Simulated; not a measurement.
# TiSe2 (P-3m1): phonon-mediated transition temperature

What Tc do the phonons of TiSe2 (P-3m1) give, and how does it depend on μ*? The cell shown first is a relaxed one, from steps not shown here.

Program: an electronic-structure code. Level of theory: DFT PBE, scalar-relativistic, plane waves, PAW; PAW set soft_1. Results are calculated unless marked as measured.

### Step 1. The cell after earlier relaxation steps

The structure is trigonal, space group P-3m1 (No. 164). Conventional cell: a = 3.543 Å, b = 3.543 Å, c = 6.746 Å, α = 90.00°, β = 90.00°, γ = 120.00°. Ti has 6 Se at 2.56 Å nearest. Nearest to Se lie 3 Ti at 2.56 Å. Farther neighbours and most contacts between anions are not listed.

### Step 2. Resistivity: q 3×3×2, k 9×9×4, scattering 18×18×8

The run that gives the couplings also evaluates McMillan's and Allen and Dynes's formulas and, where asked, the Eliashberg equations, over a range of μ*.

input.yaml reads:

```yaml
crystal:
  lattice:
    - [3.5428461965, 0.0, 0.0]
    - [-1.7714230982, 3.0681948079, 0.0]
    - [0.0, 0.0, 6.7456661932]
  atoms:
    - { symbol: Ti, position: [0.0, 0.0, 0.0] }
    - { symbol: Se, position: [0.3333333333, 0.6666666667, 0.2291828594] }
    - { symbol: Se, position: [0.6666666667, 0.3333333333, 0.7708171406] }
kpoints:
  mp_grid: { grid: [9, 9, 4] }
hamiltonian:
  xc: pbe
  pseudopotentials: { kind: paw, paw: { folder: soft_1 } }
scf:
  occupations: { method: methfessel_paxton, width: 0.2 }
output:
  eigenvalues: true
phonons:
  method: dfpt
  qmesh: [3, 3, 2]
  temperatures: { t_max: 1000, t_step: 50 }
  qpath:
    path:
      - [[0.0, 0.0, 0.0], [0.5, 0.0, 0.0], [0.33333333, 0.33333333, 0.0], [0.0, 0.0, 0.0], [0.0, 0.0, 0.5], [0.5, 0.0, 0.5], [0.33333333, 0.33333333, 0.5], [0.0, 0.0, 0.5]]
      - [[0.5, 0.0, 0.5], [0.5, 0.0, 0.0]]
    npoints: 6
  electrical_resistivity:
    mesh: [18, 18, 8]
    temperatures: [20.0, 50.0, 80.0, 100.0, 150.0, 200.0, 273.0, 300.0, 400.0, 500.0, 600.0, 800.0]
  superconductivity: { mesh: [18, 18, 8] }
```

Command:

```console
$ dft run input.yaml --threads 16 --pin off --max-ram 92160MiB --backend cuda --events-out ev --progress --plain --runs-dir out --max-vram 78GiB
```

Numbers of over 12 decimals in the logs are rounded to 6 here.

The log of the run:

```text
Warning: phonons: the dynamical matrix that this run interpolates holds no multipole term above the dipole-dipole one, and a site of this crystal is no centre of inversion, so its interpolated transverse optical and acoustic branches and sound speeds can stay off near Gamma, and the density of states and the thermodynamics with them. What a run solves at a wave vector of phonons.qpoints, Gamma apart, where the deck admits one, is free of this, and under fd what a larger phonons.supercell samples
Engine: dft, aarch64-unknown-linux-gnu
Pseudopotentials: kind: paw
Pseudopotential: Ti, paw, valence charge 12, recommended cutoff 420 eV (normal), soft_1/Ti.paw
Pseudopotential: Se, paw, valence charge 16, recommended cutoff 420 eV (normal), soft_1/Se.paw
Functional definition: PBE
  parameter kappa = 0.804
  parameter beta = 0.066725
  exchange = pbe_x(kappa = kappa, mu = beta*pi^2/3)
  correlation = pbe_c(beta = beta)
[...]
Crystal: 3 atoms, lattice volume = 73.326 Å³
Basis set: ecut = 420 eV, 1445 PW (Γ), exchange–correlation on 48×48×96 points (8 copies of the dense FFT grid, shifted against one another)
Bands: 27, of which v1, the nominal top of the filled ones, is band 22 counted from 1 (21 counted from 0)
Symmetry: 12 space group operations
k-points: 43 of 324
Non-local potential: Ti, projectors of the file, l = 0: 3, l = 1: 2, l = 2: 3, l = 3: 1
Non-local potential: Se, projectors of the file, l = 0: 2, l = 1: 2, l = 2: 3, l = 3: 1
PAW form: soft (Blöchl's): semilocal exchange-correlation on the pseudo side does not see the compensation charge
PAW one-centre angular grid: Ti, 590 points (default); XC on 64 Gauss nodes
PAW one-centre angular grid: Se, 590 points (default); XC on 64 Gauss nodes
Initial density: superposition of atomic densities (chi_scale 0.1, normalization cell, long waves kept (reshape's long-wave potential 0.15 eV rms))
Initial wavefunctions: pseudopotential atomic-orbital guess
[...]
Functional: x = pbe(κ = 0.804, μ = 0.219515), c = pbe(β = 0.066725)
SCF iter   1: F=—  HF=-13446.173932 eV  |F-HF|=—  |Δ(HF+E_count)|=         —  Δρ=2.00e-1  dr2=7.43e1  ethr=3.10e-3  ⟨swp⟩=5.0  Hψ=4297  notcnv=0
preconditioner: auto → LDOS  [metal: Δε(μ)=0.004 eV  Ē_g=6.075 eV  σ=0.200 eV  W_gap=0.02  n_scr=22 (ndim 8)  ℏωp=17.3 eV  f_vac=0.117  D(μ)=4.53/eV (n_scr^D=36)  β→1.0]
SCF iter   2: F=—  HF=-13441.333111 eV  |F-HF|=—  |Δ(HF+E_count)|=    4.84e0  S|Δr|=    0.00e0  Δρ=5.06e-2  dr2=1.98e0  ethr=3.10e-3  ⟨swp⟩=4.6  Hψ=3005  notcnv=0
[...]
SCF iter  12: F=-13441.224351 eV  HF=-13441.224351 eV  |F-HF|=3.64e-12  |Δ(HF+E_count)|=  2.09e-10  S|Δr|=    0.00e0  Δρ=9.44e-8  dr2=9.46e-12  ethr=1.00e-12  ⟨swp⟩=4.5  Hψ=5696  notcnv=0
SCF 1 converged in 12 iterations: F = -13441.224351 eV  dr2 = 9.46e-12
  greatest PAW one-centre occupation: 1.000 electrons in one spin orbital (limit 2), on the Se atom at site 2 (counted from 0), in its partial waves of l = 2
[...]
iter 1 solved again at ethr=7.69e-8 eV; its pass at ethr=3.10e-3 eV (dr2=3.38e-5 eV) is discarded
SCF iter   1: F=—  HF=-13441.224212 eV  |F-HF|=—  |Δ(HF+E_count)|=         —  Δρ=5.07e-7  dr2=5.58e-10  ethr=7.69e-8  ⟨swp⟩=3.6  Hψ=7225  notcnv=0
eigensolver tolerance schedule: the retry pair's looser diagonalisation over-reported the residual by 60610.56 of it (diagonalisation noise at an unbounded share of the residual, at the tolerance the schedule requests for it); recorded, not acted on — ethr = c·dr2/N_el stays at c = 1.0e-1
preconditioner: auto → LDOS  [metal: Δε(μ)=0.043 eV  Ē_g=7.002 eV  σ=0.200 eV  W_gap=0.18  n_scr=22 (ndim 8)  ℏωp=17.3 eV  f_vac=0.153  D(μ)=0.72/eV (n_scr^D=2)  β→1.0]
SCF iter   2: F=—  HF=-13441.224351 eV  |F-HF|=—  |Δ(HF+E_count)|=   1.38e-4  S|Δr|=    0.00e0  Δρ=8.67e-7  dr2=2.30e-9  ethr=1.27e-12  ⟨swp⟩=3.9  Hψ=3121  notcnv=0
[...]
SCF iter   7: F=-13441.224351 eV  HF=-13441.224351 eV  |F-HF|=1.82e-12  |Δ(HF+E_count)|=  5.46e-12  S|Δr|=    0.00e0  Δρ=1.08e-8  dr2=2.38e-13  ethr=1.00e-12  ⟨swp⟩=2.3  Hψ=2467  notcnv=0
SCF 2 converged in 7 iterations: F = -13441.224351 eV  dr2 = 2.38e-13
[...]
SCF 3 converged in 12 iterations: F = -13441.224351 eV  dr2 = 9.46e-12
[...]
SCF converged after 12 iterations
[...]
mean free path at 50 K (of a tensor a third of its trace): 18.8 nm by what each carries, 14.0 by the Fermi surface alone
  Hall coefficient in a weak field at 50 K (a third of the trace): -4.235e-9 m³/C (as a tensor it moves by 9.3 % between the two finest meshes); by each state's relaxation time: -3.904e-9 m³/C; by a constant relaxation time: -5.404e-10 m³/C
  mean free path at 80 K (of a tensor a third of its trace): 7.99 nm by what each carries, 6.39 by the Fermi surface alone
  Hall coefficient in a weak field at 80 K (a third of the trace): -3.893e-9 m³/C (as a tensor it moves by 6.3 % between the two finest meshes); by each state's relaxation time: -3.704e-9 m³/C; by a constant relaxation time: -5.385e-10 m³/C
  mean free path at 100 K (of a tensor a third of its trace): 5.81 nm by what each carries, 4.72 by the Fermi surface alone
  Hall coefficient in a weak field at 100 K (a third of the trace): -3.749e-9 m³/C (as a tensor it moves by 4.7 % between the two finest meshes); by each state's relaxation time: -3.621e-9 m³/C; by a constant relaxation time: -5.357e-10 m³/C
  mean free path at 150 K (of a tensor a third of its trace): 3.55 nm by what each carries, 2.92 by the Fermi surface alone
  Hall coefficient in a weak field at 150 K (a third of the trace): -3.482e-9 m³/C (as a tensor it moves by 2.6 % between the two finest meshes); by each state's relaxation time: -3.462e-9 m³/C; by a constant relaxation time: -5.239e-10 m³/C
  mean free path at 200 K (of a tensor a third of its trace): 2.66 nm by what each carries, 2.17 by the Fermi surface alone
  Hall coefficient in a weak field at 200 K (a third of the trace): -3.187e-9 m³/C (as a tensor it moves by 7.2 % between the two finest meshes); by each state's relaxation time: -3.273e-9 m³/C; by a constant relaxation time: -5.060e-10 m³/C
  mean free path at 273 K (of a tensor a third of its trace): 2.18 nm by what each carries, 1.63 by the Fermi surface alone
  Hall coefficient in a weak field at 273 K (a third of the trace): -2.570e-9 m³/C (as a tensor it moves by 18.7 % between the two finest meshes); by each state's relaxation time: -2.840e-9 m³/C; by a constant relaxation time: -4.722e-10 m³/C
  mean free path at 300 K (of a tensor a third of its trace): 2.12 nm by what each carries, 1.51 by the Fermi surface alone
  Hall coefficient in a weak field at 300 K (a third of the trace): -2.271e-9 m³/C (as a tensor it moves by 24.0 % between the two finest meshes); by each state's relaxation time: -2.619e-9 m³/C; by a constant relaxation time: -4.579e-10 m³/C
  mean free path at 400 K (of a tensor a third of its trace): 2.18 nm by what each carries, 1.26 by the Fermi surface alone
  Hall coefficient in a weak field at 400 K (a third of the trace): -1.062e-9 m³/C (as a tensor it moves by 38.9 % between the two finest meshes); by each state's relaxation time: -1.659e-9 m³/C; by a constant relaxation time: -4.002e-10 m³/C
  mean free path at 500 K (of a tensor a third of its trace): 2.36 nm by what each carries, 1.14 by the Fermi surface alone
  Hall coefficient in a weak field at 500 K (a third of the trace): 9.020e-12 m³/C (as a tensor it moves by 42.6 % between the two finest meshes); by each state's relaxation time: -7.049e-10 m³/C; by a constant relaxation time: -3.386e-10 m³/C
  mean free path at 600 K (of a tensor a third of its trace): 2.49 nm by what each carries, 1.07 by the Fermi surface alone
  Hall coefficient in a weak field at 600 K (a third of the trace): 7.211e-10 m³/C (as a tensor it moves by 40.4 % between the two finest meshes); by each state's relaxation time: 7.292e-12 m³/C; by a constant relaxation time: -2.754e-10 m³/C
  mean free path at 800 K (of a tensor a third of its trace): 2.55 nm by what each carries, 1.00 by the Fermi surface alone
  Hall coefficient in a weak field at 800 K (a third of the trace): 1.446e-9 m³/C (as a tensor it moves by 34.2 % between the two finest meshes); by each state's relaxation time: 8.644e-10 m³/C; by a constant relaxation time: -1.329e-10 m³/C
  the resistivity times a path that all electrons share, by the Fermi surface of the deck's mesh alone (a third of the trace): 9.783e-15 Ω·m²
  not converged in the mesh (λ; λ_tr; the resistivity at 20 K by 33.34 %; the resistivity at 50 K by 28.17 %; the resistivity at 80 K by 33.38 %; the resistivity at 100 K by 37.06 %; the resistivity at 150 K by 41.38 %; the resistivity at 200 K by 43.57 %; the resistivity at 273 K by 44.31 %; the resistivity at 300 K by 44.03 %; the resistivity at 400 K by 40.44 %; the resistivity at 500 K by 35.84 %; the resistivity [...]
  vibrations of 18 cells: unjudged by the run; compare a larger repeat
  the changes of the potential over all sites missed a rigid shift's by 0.00 % (the site terms' by 0.01 %)
--- Superconductivity: potentials and phonons of a 3×3×2 supercell ---
           mesh         λ    ħω_log (meV)  μ* declared at (meV)
        18×18×8    0.7797           9.799               11.661
          9×9×4    0.6574          10.072               12.125
  λ by the species' shares of the modes' patterns: Ti 0.4860, Se 0.2937
  with the Fermi level up to 39.2 meV (the hardest mode) off, states and modes as they are: density of states 0.3422 to 0.8835 /eV of one spin and cell, λ 0.6860 to 0.9629
  transition temperature on the deck's mesh (K), isotropic and anisotropic, restricted to the Fermi surface (FSR) and over the full bandwidth (FBW), and the last with the density of states resolved in a narrower window:
        μ*   McMillan   Allen–Dynes      iso. FSR      iso. FBW    aniso. FSR    aniso. FBW  narrow window
      0.08      5.762         6.045         5.781         5.758         7.283         7.206          7.217
      0.10      5.052         5.277         4.963         4.942         6.482         6.412          6.421
      0.12      4.372         4.550         4.204         4.186         5.727         5.665          5.674
      0.13      4.045         4.202         3.849         3.833         5.367         5.310          5.318
      0.14      3.727         3.866         3.509         3.496         5.020         4.967          4.975
      0.16      3.122         3.230         2.880         2.871         4.364         4.320          4.327
      0.20      2.053         2.114         1.827         1.827         3.206         3.180          3.186
  isotope coefficients −∂ln Tc/∂ln M under μ* = 0.13, the force constants as they are, of the isotropic transitions restricted to the Fermi surface and over the full bandwidth: Ti 0.293 and 0.293, Se 0.131 and 0.131
  gaps at the Fermi level over the full bandwidth under μ* = 0.1, 1.603 K: 0.428 to 1.626 meV
  gaps at the Fermi level over the full bandwidth under μ* = 0.13, 1.327 K: 0.302 to 1.352 meV
  gaps at the Fermi level over the full bandwidth under μ* = 0.16, 1.080 K: 0.201 to 1.107 meV
  not converged in the mesh (λ, the transition temperature): between neighbouring meshes, the two finest first, λ moves by 15.68 % and the anisotropic transition temperature over the full bandwidth at μ* = 0.13 by 28.99 %; converged means that the two finest part by at most 2.00 % and 5.00 %
  vibrations of 18 cells: unjudged by the run; compare a larger repeat
  the changes of the potential over all sites missed a rigid shift's by 0.00 % (the site terms' by 0.01 %)
```

Run time: 29 s. Hardware: 1 × NVIDIA GB200 with 16 threads of Arm Neoverse V2, shared host; peak memory 3.1 GiB; 3.8 min of CPU time.

This step gave:

- volume per atom: 24.44 Å³/atom
- metallic on mesh: yes
- gap on the k-mesh: 0 eV
- zero-point energy: 0.08477 eV/cell
- share of imaginary modes in the plain interpolation between solved wavevectors: 0
- highest frequency, solved or plainly interpolated: 316.5 cm⁻¹
- Debye temperature (second moment): 308 K
- resistivity at 300 K: 1095 μΩ cm, mean of the axes
- coupling constant λ: 0.7797
- density of states at the Fermi level: 0.4593 states/eV a spin and cell
- log mean phonon energy ħω_log: 9.799 meV
- transport coupling constant λ_tr: 1.511, 1.511, 0.5563 (xx, yy, zz)
- Drude plasma energy: 2.469, 2.469, 0.5036 eV (xx, yy, zz)
- resistivity times mean free path: 39.82, 39.82, 213.9 × 10⁻¹⁶ Ω m² (xx, yy, zz)
- second-moment phonon energy ħω₂: 11.66 meV

Transition temperatures:

```tsv
μ*	McMillan Tc (K)	Allen–Dynes Tc (K)	isotropic Fermi-surface Tc (K)	isotropic full bandwidth Tc (K)	anisotropic Fermi-surface Tc (K)	anisotropic full bandwidth Tc (K)	anisotropic narrow window Tc (K)
0.08	5.76	6.05	5.78	5.76	7.28	7.21	7.22
0.1	5.05	5.28	4.96	4.94	6.48	6.41	6.42
0.12	4.37	4.55	4.2	4.19	5.73	5.66	5.67
0.13	4.04	4.2	3.85	3.83	5.37	5.31	5.32
0.14	3.73	3.87	3.51	3.5	5.02	4.97	4.98
0.16	3.12	3.23	2.88	2.87	4.36	4.32	4.33
0.2	2.05	2.11	1.83	1.83	3.21	3.18	3.19
```

### Step 3. Coupling and resistivity: q 3×3×2, k 12×12×6, scattering 18×18×8

The next rung changes the k mesh of the density and its response.

Edit input.yaml of step 2 so:

```diff
@@ -10,3 +10,3 @@
 kpoints:
-  mp_grid: { grid: [9, 9, 4] }
+  mp_grid: { grid: [12, 12, 6] }
 hamiltonian:
```

The mesh is denser.

The log of the run:

```text
[...]
Crystal: 3 atoms, lattice volume = 73.326 Å³
Basis set: ecut = 420 eV, 1445 PW (Γ), exchange–correlation on 48×48×96 points (8 copies of the dense FFT grid, shifted against one another)
Bands: 27, of which v1, the nominal top of the filled ones, is band 22 counted from 1 (21 counted from 0)
Symmetry: 12 space group operations
k-points: 100 of 864
[...]
SCF iter   1: F=—  HF=-13446.166739 eV  |F-HF|=—  |Δ(HF+E_count)|=         —  Δρ=2.00e-1  dr2=7.41e1  ethr=3.10e-3  ⟨swp⟩=5.0  Hψ=10010  notcnv=0
[...]
SCF iter   2: F=—  HF=-13441.108670 eV  |F-HF|=—  |Δ(HF+E_count)|=    5.06e0  S|Δr|=    0.00e0  Δρ=3.88e-2  dr2=6.51e-1  ethr=3.10e-3  ⟨swp⟩=4.6  Hψ=6679  notcnv=0
[...]
SCF iter  12: F=-13441.222629 eV  HF=-13441.222629 eV  |F-HF|=3.64e-12  |Δ(HF+E_count)|=  3.64e-12  S|Δr|=    0.00e0  Δρ=5.66e-8  dr2=1.98e-12  ethr=1.00e-12  ⟨swp⟩=6.0  Hψ=12637  notcnv=0
SCF 1 converged in 12 iterations: F = -13441.222629 eV  dr2 = 1.98e-12
[...]
SCF iter   2: F=—  HF=-13441.222629 eV  |F-HF|=—  |Δ(HF+E_count)|=   1.36e-4  S|Δr|=    0.00e0  Δρ=9.11e-7  dr2=2.36e-9  ethr=1.34e-12  ⟨swp⟩=3.9  Hψ=7350  notcnv=0
[...]
SCF iter   6: F=-13441.222629 eV  HF=-13441.222629 eV  |F-HF|=1.09e-11  |Δ(HF+E_count)|=  1.27e-11  S|Δr|=    0.00e0  Δρ=6.55e-8  dr2=8.17e-12  ethr=1.00e-12  ⟨swp⟩=2.0  Hψ=6663  notcnv=0
SCF 2 converged in 6 iterations: F = -13441.222629 eV  dr2 = 8.17e-12
[...]
SCF 3 converged in 12 iterations: F = -13441.222629 eV  dr2 = 1.98e-12
[...]
SCF converged after 12 iterations
[...]
vibrations of 18 cells: unjudged by the run; compare a larger repeat
[...]
--- Superconductivity: potentials and phonons of a 3×3×2 supercell ---
           mesh         λ    ħω_log (meV)  μ* declared at (meV)
        18×18×8    1.3145           7.045                9.014
          9×9×4    1.1977           6.865                9.099
  λ by the species' shares of the modes' patterns: Ti 0.8523, Se 0.4622
[...]
0.08      8.696         9.722         9.310         9.298        10.390        10.308         10.317
      0.10      8.141         9.010         8.561         8.547         9.680         9.604          9.612
      0.12      7.588         8.326         7.842         7.826         8.998         8.929          8.936
      0.13      7.313         7.993         7.493         7.478         8.668         8.602          8.609
      0.14      7.039         7.665         7.151         7.136         8.344         8.282          8.288
      0.16      6.495         7.026         6.490         6.477         7.717         7.663          7.668
      0.20      5.428         5.810         5.258         5.251         6.544         6.508          6.511
[...]
vibrations of 18 cells: unjudged by the run; compare a larger repeat
[...]
```

Elapsed: 33 s, on 1 × NVIDIA GB200 with 16 threads; peak memory 3.1 GiB; 4.2 min of CPU time.

This step gave:

```
zero-point energy                                 : 0.08409 eV/cell
highest frequency, solved or plainly interpolated : 315.9 cm⁻¹
Debye temperature (second moment)                 : 307 K
resistivity at 300 K                              : 1758 μΩ cm, mean of the axes
coupling constant λ                               : 1.315
density of states at the Fermi level              : 0.4575 states/eV a spin and cell
log mean phonon energy ħω_log                     : 7.045 meV
transport coupling constant λ_tr                  : 2.648, 2.648, 0.9037 (xx, yy, zz)
Drude plasma energy                               : 2.466, 2.466, 0.5035 eV (xx, yy, zz)
resistivity times mean free path                  : 39.94, 39.94, 214.3 × 10⁻¹⁶ Ω m² (xx, yy, zz)
second-moment phonon energy ħω₂                   : 9.014 meV
```

Transition temperatures:

```tsv
μ*	McMillan Tc (K)	Allen–Dynes Tc (K)	isotropic Fermi-surface Tc (K)	isotropic full bandwidth Tc (K)	anisotropic Fermi-surface Tc (K)	anisotropic full bandwidth Tc (K)	anisotropic narrow window Tc (K)
0.08	8.7	9.72	9.31	9.3	10.4	10.3	10.3
0.1	8.14	9.01	8.56	8.55	9.68	9.6	9.61
0.12	7.59	8.33	7.84	7.83	9	8.93	8.94
0.13	7.31	7.99	7.49	7.48	8.67	8.6	8.61
0.14	7.04	7.67	7.15	7.14	8.34	8.28	8.29
0.16	6.49	7.03	6.49	6.48	7.72	7.66	7.67
0.2	5.43	5.81	5.26	5.25	6.54	6.51	6.51
```

Against step 2 (now k-mesh 12×12×6), the log mean phonon energy ħω_log goes from 9.80 to 7.04 meV (-28 %), the free energy moves by +0.6 meV an atom and the coupling constant λ goes from 0.780 to 1.31. The log mean phonon energy ħω_log is not yet settled against the k-mesh.

(Part 1 of 2 ends here.)

[Logs are printed without paths, hosts, clocks, repeated set-up lines and the standing remarks that a program may print on its own settings, such as how far it seeks lower states.]

[Hosts, paths, dates, database ids (printed as entryN), source tags and the programs' standing remarks are cut or masked in the printed files.]
